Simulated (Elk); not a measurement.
## PbO (Litharge): what the settings do to the optical spectrum

Settings are changed, step by step, from a base run on PbO (Litharge). The cell comes from an older database entry, whose edges can differ from later determinations, mostly by under a per cent.

Program: Elk 11.2.3 (patched build). Level of theory: DFT, PBE, all-electron APW+lo, Dirac cores, scalar-relativistic bands, independent-particle optical response without local fields. Results are calculated unless marked as measured.

The database entry behind the starting cell differs from later determinations by our own check (an axis about 0.4 % long against later determinations), so it need not match the best structure at ambient conditions.

### Step 1. Set-up

It takes space group P4/nmm (No. 129, tetragonal). Conventional cell: a = 3.990 Å, b = 3.990 Å, c = 5.010 Å, α = 90.00°, β = 90.00°, γ = 90.00°. Nearest to Pb lie 4 O at 2.33 Å. O has 4 Pb at 2.33 Å nearest. Farther neighbours and most contacts between anions are not listed.

### Step 2. Ground state

First the ground state: is it a metal or has it a gap?

This step: DFT, PBE, all-electron APW+lo, Dirac cores, scalar-relativistic bands, ground state (Elk 11.2.3 (patched build)).

File elk.in:

```
tasks
  0
  120

xctype
  20

nempty
  14

lorbcnd
  .true.

rgkmax
  7.0

swidth
  0.0018375

maxscl
  100

epsengy
  1e-05

sppath
  './'

avec
  7.540007237257 0.000000000000 0.000000000000
  0.000000000000 7.540007237257 0.000000000000
  0.000000000000 0.000000000000 9.467527884375

atoms
  2
  'Pb.in'
  2
  0.500000000000 0.000000000000 0.760000000000   0.000 0.000 0.000
  0.000000000000 0.500000000000 0.240000000000   0.000 0.000 0.000
  'O.in'
  2
  0.500000000000 0.500000000000 0.000000000000   0.000 0.000 0.000
  0.000000000000 0.000000000000 0.000000000000   0.000 0.000 0.000

ngridk
  8 8 6
```

Launch:

```bash
OMP_NUM_THREADS=4 elk
```

Numbers of over 12 decimals in the logs are rounded to 6 here.

Output:

```text
┌─────────────────────────┐
│ Elk code version 11.2.3 │
└─────────────────────────┘

All units are atomic (Hartree, Bohr, etc.)

┌─────────────────────────────────────────────────┐
│ Ground-state run starting from atomic densities │
└─────────────────────────────────────────────────┘

Lattice vectors :
   7.540007237       0.000000000       0.000000000
   0.000000000       7.540007237       0.000000000
   0.000000000       0.000000000       9.467527884

Reciprocal lattice vectors :
  0.8333129014       0.000000000       0.000000000
[...]
muffin-tins (core leakage)
  species : 1 (Pb)
[...]
species : 2 (O)
   atom 1                    :    7.382209196     ( -0.2457064396E-06)
   atom 2                    :    7.382209196     ( -0.2457064396E-06)
 total in muffin-tins        :    174.7616581
 total calculated charge     :    179.9933272
 total charge                :    180.0000000
 error                       :   0.6672770231E-02

┌──────────────────────────────┐
│ Self-consistent loop stopped │
└──────────────────────────────┘

Warning : core states of species 1 leak from the muffin-tin :   0.2419986250E-02

Wrote STATE.OUT
[key lines of the parts left out:]
total energy                :     -42007.833436389
```

Run time: 44 s. Hardware: 4 threads of Arm Neoverse V1, shared host; peak memory 0.23 GiB.

This step gave:

```
total energy           : -42008 Ha
Fermi energy           : 5.313 eV
DOS at the Fermi level : 6.66e-6 states/eV/cell
gap on the k-mesh      : 1.173 eV
direct gap on the mesh : 2.162 eV
```

There is a gap, 1.17 eV on this mesh (points off the mesh can give less), so no carriers' term is needed.

### Step 3. Independent particles

The spectrum is a sum over vertical transitions between filled and empty bands at the fixed density, so many empty bands are needed.

This step: DFT, PBE, all-electron APW+lo, Dirac cores, scalar-relativistic bands, independent-particle optical response without local fields (Elk 11.2.3 (patched build)).

elk.in: that of step 2 with these lines changed.

```diff
@@ -1,4 +1,7 @@
 tasks
-  0
-  120
+  121
+
+optcomp
+  1 1
+  3 3
 
@@ -17,9 +20,7 @@
 swidth
-  0.0018375
+  0.0036749
 
-maxscl
-  100
-
-epsengy
-  1e-05
+wplot
+  400 100 0
+  0.0 0.80849
```

Launch:

```bash
OMP_NUM_THREADS=4 elk
```

Output:

```text
┌─────────────────────────────────┐
│ Elk code version 11.2.3 started │
└─────────────────────────────────┘

Info(readinput): the functional depends on the density's gradient
 muffin-tin radial points multiplied by    2.00000
 (not where nrmtscf is given)

┌────────────────────┐
│ Current task : 121 │
└────────────────────┘
Info(checkmt): changed muffin-tin radius of species 1 (Pb) from   2.8000 to   2.6489
Info(checkmt): changed muffin-tin radius of species 2 (O) from   1.8000 to   1.7029

Info(findsymcrys): atomic basis shift (lattice) :
  0.7500000000      0.2500000000      0.5000000000
See GEOMETRY.OUT for new atomic positions

Info(dielectric):
 dielectric tensor written to EPSILON_ij.OUT
 optical conductivity written to SIGMA_ij.OUT
 for components
  i = 1, j = 1
  i = 3, j = 3

┌──────────────────┐
│ Elk code stopped │
└──────────────────┘
```

Run time: 4.3 s. Hardware: 4 threads; peak memory 0.04 GiB; 17 s of CPU time.

This step gave:

| Item | Value |
| --- | --- |
| electronic dielectric constant ε∞, mean over x, y and z (by symmetry where fewer were run) | 6.969 |
| main peak of Im epsilon, first axis | 4.058 eV |

The Im ε has structure finer than the step of the table below, so its rows give means over 0.5 eV, whole bins alone (the curve runs from 0 to 21.9 eV). Peaks (eV: height): E ∥ x 4.07: 13.3, 4.57: 12.6, 6.71: 6.71; E ∥ z 4.57: 12.7, 5.56: 6.82, 7.04: 6.14.

Values under the direct gap are tails of Lorentzian lines. The Im ε by photon energy; means over each step:

```
photon energy (eV)   E ∥ x   E ∥ z
               0.5  0.0309  0.0259
               1.0  0.0696  0.0581
               1.5   0.135   0.109
               2.0   0.431   0.244
               2.5    1.05    1.02
               3.0    3.46    3.41
               3.5    9.28    5.70
               4.0    12.4    8.98
               4.5    10.9    11.6
               5.0    6.69    7.69
               5.5    5.95    5.71
               6.0    5.55    5.02
               6.5    6.19    4.66
               7.0    4.68    5.50
               7.5    3.18    4.45
               8.0    2.57    2.50
               8.5    2.70    1.82
               9.0    2.54    1.67
               9.5    2.37    1.78
              10.0    2.82    1.87
              10.5    2.31    2.59
              11.0    1.72    2.31
              11.5    1.16    1.78
              12.0   0.916    1.12
              12.5   0.926    1.07
              13.0   0.845   0.995
              13.5   0.922   0.694
              14.0    1.06   0.626
              14.5    1.30   0.932
              15.0    1.39    1.18
              15.5    1.27    1.20
              16.0    1.07   0.727
              16.5   0.866   0.692
              17.0   0.788   0.558
              17.5   0.718   0.617
              18.0   0.843   0.644
              18.5   0.964    1.01
              19.0   0.917    1.04
              19.5   0.770   0.904
              20.0   0.650   0.826
              20.5   0.574   0.687
              21.0   0.559   0.783
              21.5   0.544   0.932
```

### Step 4. RPA with local fields

The induced potential is part of this response.

This step: DFT, PBE, all-electron APW+lo, Dirac cores, scalar-relativistic bands, RPA, optical limit (Elk 11.2.3 (patched build)).

elk.in: that of step 3 with these lines changed.

```diff
@@ -1,3 +1,9 @@
 tasks
-  121
+  320
+
+fxctype
+  1
+
+gmaxrf
+  2.2
```

Launch:

```bash
OMP_NUM_THREADS=4 elk
```

Output:

```text
┌─────────────────────────────────┐
│ Elk code version 11.2.3 started │
└─────────────────────────────────┘

Info(readinput): the functional depends on the density's gradient
 muffin-tin radial points multiplied by    2.00000
 (not where nrmtscf is given)

┌────────────────────┐
│ Current task : 320 │
└────────────────────┘
Info(checkmt): changed muffin-tin radius of species 1 (Pb) from   2.8000 to   2.6489
Info(checkmt): changed muffin-tin radius of species 2 (O) from   1.8000 to   1.7029

Info(findsymcrys): atomic basis shift (lattice) :
  0.7500000000      0.2500000000      0.5000000000
See GEOMETRY.OUT for new atomic positions

Info(tddftlr):
 Dielectric tensor written to EPSILON_TDDFT_ij.OUT
 Inverse written to EPSINV_TDDFT_ij.OUT
 Macroscopic part written to EPSM_TDDFT_ij.OUT
 for components
  i = 1, j = 1
  i = 3, j = 3

 Faraday angle parameters Δδ and Δβ written to FARADAY.OUT
 MOKE Kerr angle written to KERR_TDDFT.OUT
 Magnetic linear dichroism (MLD) spectrum written to MLD.OUT

 Note that the q-vector is zero and therefore the head of the
 tensor is a 3 × 3 matrix and the wings are 3 × ngrf matrices

┌──────────────────┐
│ Elk code stopped │
└──────────────────┘
```

It took 15 min on 4 threads; peak memory 0.29 GiB.

This step gave:

* electronic dielectric constant ε∞, mean over x, y and z (by symmetry where fewer were run): 6.243
* main peak of Im epsilon, first axis: 4.072 eV
* centre of weight of the strongest loss peak in the window: 12.47 eV

The runs together, line E ∥ x. The Im ε, E ∥ x by photon energy; read off at these points:

```
photon energy (eV)  base run  RPA with local fields
              0.00         0                      -
              0.50    0.0306                 0.0262
              1.00    0.0687                 0.0590
              1.50     0.131                  0.113
              2.00     0.366                  0.329
              2.50      1.02                  0.921
              3.00      3.03                   2.49
              3.50      10.1                   7.25
              4.00      12.9                   11.3
              4.07      13.3                   11.8
              4.50      12.2                   10.4
              4.57      12.6                   11.2
              4.62      12.1                   11.3
              5.00      5.69                   5.76
              5.50      6.37                   5.96
              6.00      5.96                   5.44
              6.50      6.05                   5.55
              6.71      6.71                   6.28
              7.00      4.68                   4.58
              7.50      3.29                   3.14
              8.00      2.54                   2.34
              8.50      2.75                   2.36
              9.00      2.64                   2.32
              9.50      2.33                   1.92
             10.00      2.78                   2.12
             10.50      2.39                   2.10
             11.00      1.81                   1.91
             11.50      1.12                   1.13
             12.00     0.942                  0.847
             12.50     0.999                  0.862
             13.00     0.830                  0.670
             13.50     0.827                  0.632
             14.00      1.01                  0.824
             14.50      1.36                   1.05
             15.00      1.44                   1.20
             15.50      1.25                   1.10
             16.00      1.06                   1.02
             16.50     0.845                  0.781
             17.00     0.779                  0.729
             17.50     0.737                  0.710
             18.00     0.871                  0.742
             18.50      1.02                  0.868
             19.00     0.958                  0.881
             19.50     0.747                  0.702
             20.00     0.667                  0.604
             20.50     0.562                  0.497
             21.00     0.532                  0.477
             21.50     0.558                  0.460
```

ε∞ goes from 6.97 to 6.24 and the main peak goes from 4.06 to 4.07 eV, at 20 times the base run's time with the bands' step included (this step alone took 15 min, against 4.3 s).

### Step 5. ALDA kernel

The adiabatic LDA kernel adds short-range exchange and correlation to the response; in crystals it binds no excitons.

This step: DFT, PBE, all-electron APW+lo, Dirac cores, scalar-relativistic bands, linear-response TDDFT with the ALDA kernel, optical limit (Elk 11.2.3 (patched build)).

elk.in: that of step 4 with these lines changed.

```diff
@@ -4,3 +4,3 @@
 fxctype
-  1
+  3
```

Launch:

```bash
OMP_NUM_THREADS=4 elk
```

Output:

```text
┌─────────────────────────────────┐
│ Elk code version 11.2.3 started │
└─────────────────────────────────┘

Info(readinput): the functional depends on the density's gradient
 muffin-tin radial points multiplied by    2.00000
 (not where nrmtscf is given)

┌────────────────────┐
│ Current task : 320 │
└────────────────────┘
Info(checkmt): changed muffin-tin radius of species 1 (Pb) from   2.8000 to   2.6489
Info(checkmt): changed muffin-tin radius of species 2 (O) from   1.8000 to   1.7029

Info(findsymcrys): atomic basis shift (lattice) :
  0.7500000000      0.2500000000      0.5000000000
See GEOMETRY.OUT for new atomic positions

Info(tddftlr):
 Dielectric tensor written to EPSILON_TDDFT_ij.OUT
 Inverse written to EPSINV_TDDFT_ij.OUT
 Macroscopic part written to EPSM_TDDFT_ij.OUT
 for components
  i = 1, j = 1
  i = 3, j = 3

 Faraday angle parameters Δδ and Δβ written to FARADAY.OUT
 MOKE Kerr angle written to KERR_TDDFT.OUT
 Magnetic linear dichroism (MLD) spectrum written to MLD.OUT

 Note that the q-vector is zero and therefore the head of the
 tensor is a 3 × 3 matrix and the wings are 3 × ngrf matrices

┌──────────────────┐
│ Elk code stopped │
└──────────────────┘
```

The job ended after 15 min (4 threads; peak memory 0.29 GiB; 57 min of CPU time).

Read-outs, printed or worked out from the files:

* electronic dielectric constant ε∞, mean over x, y and z (by symmetry where fewer were run): 6.538
* main peak of Im epsilon, first axis: 4.062 eV

The Im ε, E ∥ x has structure finer than the step of the table below, so its rows give means over 0.5 eV, whole bins alone (the curve runs from 0.0550 to 21.9 eV). Peaks (eV: height): RPA with local fields 4.07: 11.8, 4.62: 11.3, 6.71: 6.28; ALDA kernel 4.07: 12.8, 4.57: 12.0, 6.71: 6.39.

The runs together, line E ∥ x. The Im ε, E ∥ x by photon energy; means over each step:

```
photon energy (eV)  RPA with local fields  ALDA kernel
               0.5                 0.0265       0.0288
               1.0                 0.0598       0.0650
               1.5                  0.116        0.126
               2.0                  0.393        0.418
               2.5                  0.929         1.01
               3.0                   2.84         3.18
               3.5                   6.97         8.14
               4.0                   10.8         11.8
               4.5                   9.84         10.4
               5.0                   6.72         6.58
               5.5                   5.66         5.71
               6.0                   5.11         5.20
               6.5                   5.63         5.79
               7.0                   4.53         4.47
               7.5                   3.00         2.97
               8.0                   2.32         2.31
               8.5                   2.33         2.36
               9.0                   2.20         2.19
               9.5                   1.96         1.99
              10.0                   2.28         2.35
              10.5                   2.13         2.11
              11.0                   1.79         1.70
              11.5                   1.18         1.12
              12.0                  0.841        0.838
              12.5                  0.794        0.809
              13.0                  0.698        0.711
              13.5                  0.722        0.756
              14.0                  0.851        0.888
              14.5                   1.00         1.06
              15.0                   1.14         1.20
              15.5                   1.12         1.15
              16.0                   1.03         1.03
              16.5                  0.805        0.819
              17.0                  0.736        0.750
              17.5                  0.670        0.676
              18.0                  0.728        0.751
              18.5                  0.824        0.841
              19.0                  0.832        0.833
              19.5                  0.720        0.716
              20.0                  0.595        0.596
              20.5                  0.516        0.516
              21.0                  0.498        0.501
              21.5                  0.455        0.460
```

Against “RPA with local fields”: ε∞ goes from 6.24 to 6.54 and the main peak goes from 4.07 to 4.06 eV, at about the same cost with the bands' step included (this step alone took 15 min, against 15 min).

### Step 6. Runs side by side

Times include the step that made the bands; memory is that of the last step alone.

Times are for 4 threads of Arm Neoverse V1, shared host. The series side by side:

```
no.                    run  electronic dielectric constant ε∞, mean over x, y and z (by symmetry where fewer were run)  main peak of Im epsilon, first axis (eV)    time  memory (GiB)
  1  independent particles                                                                                       6.969                                     4.058    48 s          0.04
  2  RPA with local fields                                                                                       6.243                                     4.072  16 min          0.29
  3            ALDA kernel                                                                                       6.538                                     4.062  16 min          0.29
```

### Step 7. Outcome

| Quantity | Value |
| --- | --- |
| electronic dielectric constant ε∞, mean over x, y and z (by symmetry where fewer were run) (independent particles) | 6.97 |
| main peak of Im epsilon, first axis | 4.06 eV |

What this shows: ε∞ moves most in “RPA with local fields” (-10 %) and “ALDA kernel, local fields included” (-6 %). On the mesh the gap is 1.17 eV and the least direct gap 2.16 eV, so on this mesh the band edges lie at different points. Across the runs of step 6 the electronic dielectric constant ε∞, mean over x, y and z (by symmetry where fewer were run) runs from 6.24 (RPA with local fields) to 6.97 (independent particles), while the wall time spans a factor of 20. In the base spectrum excitons and phonon-assisted transitions are missing, and so are local fields; PBE gaps are as a rule too small, which pulls the onset down and ε∞ up, while the missing spin-orbit coupling works the other way with such heavy atoms. Spin-orbit coupling is left out although heavy atoms are present. The sum runs over mesh points, so small or evenly spaced maxima can still be ripples of the mesh.

[Machine, clock and banner lines and Python warnings are left out of the logs.]

[Logs are printed without paths, hosts, clocks, repeated set-up lines and the standing remarks that a program may print on its own settings, such as how far it seeks lower states.]

[Hosts, paths, dates, database ids (printed as entryN), source tags and the programs' standing remarks are cut or masked in the printed files.]
